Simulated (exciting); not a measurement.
## Electron–core-hole interaction in the Ti L₂,₃ spectrum of TiNCl

How far do the exchange and direct terms reshape the Ti L₂,₃ edge of TiNCl? The measurement to meet: XAS, total electron yield on a TiNCl crystal, reported in Soft x-ray irradiation induced metallization of layered TiNCl (arxiv:2010.01846, 2020), with first L₃ peak at 457.4 eV, second L₃ peak at 458.5 eV and third L₃ peak at 460.1 eV.

Program: exciting sodium. Level of theory: X-ray absorption, core-level Bethe-Salpeter equation, exchange and statically screened direct term, Tamm-Dancoff, all-electron LAPW+lo LDA, spinor conduction states. Results are calculated unless marked as measured.

**1. Set-up**

It takes space group Pmmn (No. 59, orthorhombic). The conventional cell has a = 3.258 Å, b = 3.937 Å, c = 7.803 Å, α = 90.00°, β = 90.00°, γ = 90.00°. Ti has 4 N at 2.01 Å and 2 Cl at 2.42 Å nearest. Cl has 2 Ti at 2.42 Å nearest. Nearest to N lie 4 Ti at 2.01 Å. Farther neighbours and most contacts between anions are not listed.

Coordinates:

```cif
data_structure
_symmetry_space_group_name_H-M 'Pmmn:1'
_symmetry_Int_Tables_number 59
_cell_length_a 3.2580
_cell_length_b 3.9370
_cell_length_c 7.8030
_cell_angle_alpha 90.000
_cell_angle_beta 90.000
_cell_angle_gamma 90.000
_cell_volume 100.09
loop_
_atom_site_label
_atom_site_type_symbol
_atom_site_symmetry_multiplicity
_atom_site_Wyckoff_symbol
_atom_site_fract_x
_atom_site_fract_y
_atom_site_fract_z
_atom_site_occupancy
Ti1 Ti 2 b 0.50000 0.00000 0.90000 1
Cl1 Cl 2 a 0.00000 0.00000 0.67000 1
N1 N 2 a 0.00000 0.00000 0.05000 1
```

Differences between curves are given as r.m.s. difference over r.m.s. height.

**2. Ground state**

The species files are the program's own, with muffin-tin radii set in the input.

The input, input.xml:

```
<input>
  <title>TiNCl</title>
  <structure speciespath="." autormt="false" epslat="1.0e-5">
    <crystal>
      <basevect>6.1567277129 0.0000000000 0.0000000000</basevect>
      <basevect>0.0000000000 7.4398517513 0.0000000000</basevect>
      <basevect>0.0000000000 0.0000000000 14.7455329478</basevect>
    </crystal>
    <species speciesfile="Ti.xml" rmt="2.132">
      <atom coord="0.5000000000 0.0000000000 0.9000000000"/>
      <atom coord="0.0000000000 0.5000000000 0.1000000000"/>
    </species>
    <species speciesfile="Cl.xml" rmt="2.241">
      <atom coord="0.0000000000 0.0000000000 0.6700000000"/>
      <atom coord="0.5000000000 0.5000000000 0.3300000000"/>
    </species>
    <species speciesfile="N.xml" rmt="1.545">
      <atom coord="0.0000000000 0.0000000000 0.0500000000"/>
      <atom coord="0.5000000000 0.5000000000 0.9500000000"/>
    </species>
  </structure>
  <groundstate do="fromscratch" xctype="LDA_PW" ngridk="4 4 2" rgkmax="7" gmaxvr="14" nempty="8" swidth="0.001" maxscl="100" epsengy="1e-5">
    <spin spinorb="true"/>
  </groundstate>
</input>
```

Run with:

```console
$ OMP_NUM_THREADS=1 mpirun -n 8 exciting
```

The log of the run:

```text
EXCITING SODIUM started
********************************************************************************
* Ground-state run starting from atomic densities                              *
********************************************************************************
+ Starting initialization                                                      +
 Lattice vectors (cartesian) :
      6.1567277129      0.0000000000      0.0000000000
      0.0000000000      7.4398517513      0.0000000000
      0.0000000000      0.0000000000     14.7455329478
 Reciprocal lattice vectors (cartesian) :
      1.0205397413      0.0000000000      0.0000000000
      0.0000000000      0.8445309822      0.0000000000
      0.0000000000      0.0000000000      0.4261077120
 Unit cell volume                           :     675.4212225343
 Brillouin zone volume                      :       0.3672526198
 Species :    1 (Ti)
     parameters loaded from                 :    Ti.xml
     name                                   :    titanium
     nuclear charge                         :     -22.00000000
     electronic charge                      :      22.00000000
     atomic mass                            :   87256.20311000
     muffin-tin radius                      :       2.13200000
     # of radial points in muffin-tin       :     350
     atomic positions (lattice) :
       1 :   0.00000000  0.00000000  0.00000000
       2 :   0.50000000  0.50000000  0.20000000
 Species :    2 (Cl)
     parameters loaded from                 :    Cl.xml
     name                                   :    chlorine
     nuclear charge                         :     -17.00000000
     electronic charge                      :      17.00000000
     atomic mass                            :   64626.31859000
     muffin-tin radius                      :       2.24100000
     # of radial points in muffin-tin       :     300
     atomic positions (lattice) :
       1 :   0.50000000  0.00000000  0.77000000
       2 :   0.00000000  0.50000000  0.43000000
 Species :    3 (N)
     parameters loaded from                 :    N.xml
     name                                   :    nitrogen
     nuclear charge                         :      -7.00000000
     electronic charge                      :       7.00000000
     atomic mass                            :   25532.72506000
     muffin-tin radius                      :       1.54500000
     # of radial points in muffin-tin       :     250
     atomic positions (lattice) :
       1 :   0.50000000  0.00000000  0.15000000
       2 :   0.00000000  0.50000000  0.05000000
 Total number of atoms per unit cell        :       6
 Spin treatment                             :    spin-polarised
 Spin-orbit coupling is included
 Global magnetic field (cartesian) :        0.00000000   0.00000000   0.00000000
 non-collinear magnetisation
 Number of Bravais lattice symmetries       :       8
 Number of crystal symmetries               :       8
 k-point grid                               :       4    4    2
 Total number of k-points                   :      18
 k-point set is reduced with crystal symmetries
 R^MT_min * |G+k|_max (rgkmax)              :       7.00000000
 Species with R^MT_min                      :       3 (N)
 Maximum |G+k| for APW functions            :       4.53074434
 Maximum |G| for potential and density      :      14.00000000
 G-vector grid sizes                        :      30    36    72
 Total number of G-vectors                  :   31299
 Maximum angular momentum used for
     APW functions                          :       8
     computing H and O matrix elements      :       8
     potential and density                  :       8
     inner part of muffin-tin               :       2
 Total nuclear charge                       :     -92.00000000
 Total electronic charge                    :      92.00000000
 Total core charge                          :      44.00000000
 Total valence charge                       :      48.00000000
 Number of empty states                     :       8
 Total number of valence states             :      66
 Maximum Hamiltonian size                   :    1124
 Maximum number of plane-waves              :    1082
 Total number of local-orbitals             :      42
 Exchange-correlation type                  :       3
     Perdew-Wang, Phys. Rev. B 45, 13244 (1992)
 Smearing scheme                            :    Gaussian
 Smearing width                             :       0.00100000
 Using multisecant Broyden potential mixing
+ Ending initialization                                                        +
********************************************************************************
* Groundstate module started                                                   *
********************************************************************************
 Output level for this task is set to normal
+ Self-consistent loop started                                                 +
 Density and potential initialised from atomic data
+ SCF iteration number :    1                                                  +
 Total energy                               :     -2731.53478532
 _______________________________________________________________
 Fermi energy                               :         0.07498857
 Kinetic energy                             :      2751.04547253
 Coulomb energy                             :     -5335.11187665
 Exchange energy                            :      -140.21598098
 Correlation energy                         :        -7.25240022
 No external B-field energy in total energy
 DOS at Fermi energy (states/Ha/cell)       :         0.00000000
 Electron charges :
     core                                   :        44.00000000
     core leakage                           :         0.00002925
     valence                                :        48.00000000
     interstitial                           :         8.76616983
     charge in muffin-tin spheres :
                  atom     1    Ti          :        19.16554955
                  atom     2    Ti          :        19.16554955
                  atom     3    Cl          :        15.72242912
                  atom     4    Cl          :        15.72242912
                  atom     5     N          :         6.72893642
                  atom     6     N          :         6.72893642
     total charge in muffin-tins            :        83.23383017
     total charge                           :        92.00000000
 Moments :
     interstitial                 :     0.00000000     0.00000000     0.00000000
     moment in muffin-tin spheres :
         atom     1    Ti         :     0.00000000     0.00000000     0.00000000
         atom     2    Ti         :     0.00000000     0.00000000     0.00000000
         atom     3    Cl         :     0.00000000     0.00000000     0.00000000
         atom     4    Cl         :     0.00000000     0.00000000     0.00000000
         atom     5     N         :     0.00000000     0.00000000     0.00000000
         atom     6     N         :     0.00000000     0.00000000     0.00000000
     total moment in muffin-tins  :     0.00000000     0.00000000     0.00000000
     total moment                 :     0.00000000     0.00000000     0.00000000
 Estimated fundamental gap                  :         0.07054299
        valence-band maximum at    1      0.0000  0.0000  0.0000
     conduction-band minimum at    1      0.0000  0.0000  0.0000
[... further iterations ...]
| Convergence targets achieved. Performing final SCF iteration                 +
 Total energy                               :     -2733.55886476
 _______________________________________________________________
 Fermi energy                               :         0.14009301
 Kinetic energy                             :      2751.76206540
 Coulomb energy                             :     -5337.98706324
 Exchange energy                            :      -140.09259396
 Correlation energy                         :        -7.24127297
 No external B-field energy in total energy
 DOS at Fermi energy (states/Ha/cell)       :         0.00000000
 Electron charges :
     core                                   :        44.00000000
     core leakage                           :         0.00002951
     valence                                :        48.00000000
     interstitial                           :         9.15229223
     charge in muffin-tin spheres :
                  atom     1    Ti          :        19.85544282
                  atom     2    Ti          :        19.85544282
                  atom     3    Cl          :        15.77060531
                  atom     4    Cl          :        15.77060531
                  atom     5     N          :         5.79780576
                  atom     6     N          :         5.79780576
     total charge in muffin-tins            :        82.84770777
     total charge                           :        92.00000000
 Moments :
     interstitial                 :    -0.00000000     0.00000000     0.00000000
     moment in muffin-tin spheres :
         atom     1    Ti         :     0.00000000     0.00000000     0.00000000
         atom     2    Ti         :     0.00000000     0.00000000     0.00000000
         atom     3    Cl         :     0.00000000     0.00000000     0.00000000
         atom     4    Cl         :     0.00000000     0.00000000     0.00000000
         atom     5     N         :     0.00000000     0.00000000     0.00000000
         atom     6     N         :     0.00000000     0.00000000     0.00000000
     total moment in muffin-tins  :     0.00000000     0.00000000     0.00000000
     total moment                 :    -0.00000000     0.00000000     0.00000000
 Estimated fundamental gap                  :         0.01876562
        valence-band maximum at    1      0.0000  0.0000  0.0000
     conduction-band minimum at    1      0.0000  0.0000  0.0000
+ Self-consistent loop stopped                                                 +
 STATE.OUT is written
********************************************************************************
* Groundstate module stopped                                                   *
********************************************************************************
 Total time spent (seconds)                 :       200.12
| EXCITING SODIUM stopped                                                      =
```

Elapsed: 3.4 min, on 8 MPI ranks of Arm Neoverse V1, shared host.

The mesh shows a gap of 0.51 eV. Core levels (Dirac, from the valence top):

| atom | level | energy (eV) |
| --- | --- | --- |
| Ti | 1s1/2 | -4849.8 |
| Ti | 2s1/2 | -530.4 |
| Ti | 2p1/2 | -442.6 |
| Ti | 2p3/2 | -436.9 |
| Cl | 1s1/2 | -2734.6 |
| Cl | 2s1/2 | -244.7 |
| Cl | 2p1/2 | -185.8 |
| Cl | 2p3/2 | -184.1 |
| N | 1s1/2 | -372.3 |

**3. A richer basis for the empty states**

Each species file gets more local orbitals, built from u and its energy derivative at 0.15 Ha and u at 0.9 Ha.

input.xml is that of step 2.

The input, SPECIES.xml, added lines:

```
<lo l="L">  <!-- L = 0, 1, 2 -->
  <wf matchingOrder="0" trialEnergy="0.1500" searchE="false"/>
  <wf matchingOrder="1" trialEnergy="0.1500" searchE="false"/>
  <wf matchingOrder="0" trialEnergy="0.9000" searchE="false"/>
</lo>
```

Run with:

```console
$ OMP_NUM_THREADS=1 mpirun -n 8 exciting
```

The log of the run:

```text
EXCITING SODIUM started
********************************************************************************
* Ground-state run starting from atomic densities                              *
********************************************************************************
+ Starting initialization                                                      +
[... lattice and species ...]
 Spin treatment                             :    spin-polarised
 Spin-orbit coupling is included
[...]
valence-band maximum at    1      0.0000  0.0000  0.0000
     conduction-band minimum at    1      0.0000  0.0000  0.0000
+ Self-consistent loop stopped                                                 +
 STATE.OUT is written
********************************************************************************
* Groundstate module stopped                                                   *
********************************************************************************
 Total time spent (seconds)                 :       240.29
| EXCITING SODIUM stopped                                                      =
[key lines of the parts left out:]
Total energy                               :     -2733.56687668
Fermi energy                               :         0.14149527
```

Run time: 4 min. Hardware: 8 MPI ranks.

Against the first ground state the total energy moves by -36 meV an atom and the gap by 0.00 eV.

(Part 1 of 3 ends here.)

[Banner, clock and machine lines of the logs are left out without a mark of their own.]

[Logs are printed without paths, hosts, clocks, repeated set-up lines and the standing remarks that a program may print on its own settings, such as how far it seeks lower states.]

[Hosts, paths, dates, database ids (printed as entryN), source tags and the programs' standing remarks are cut or masked in the printed files.]
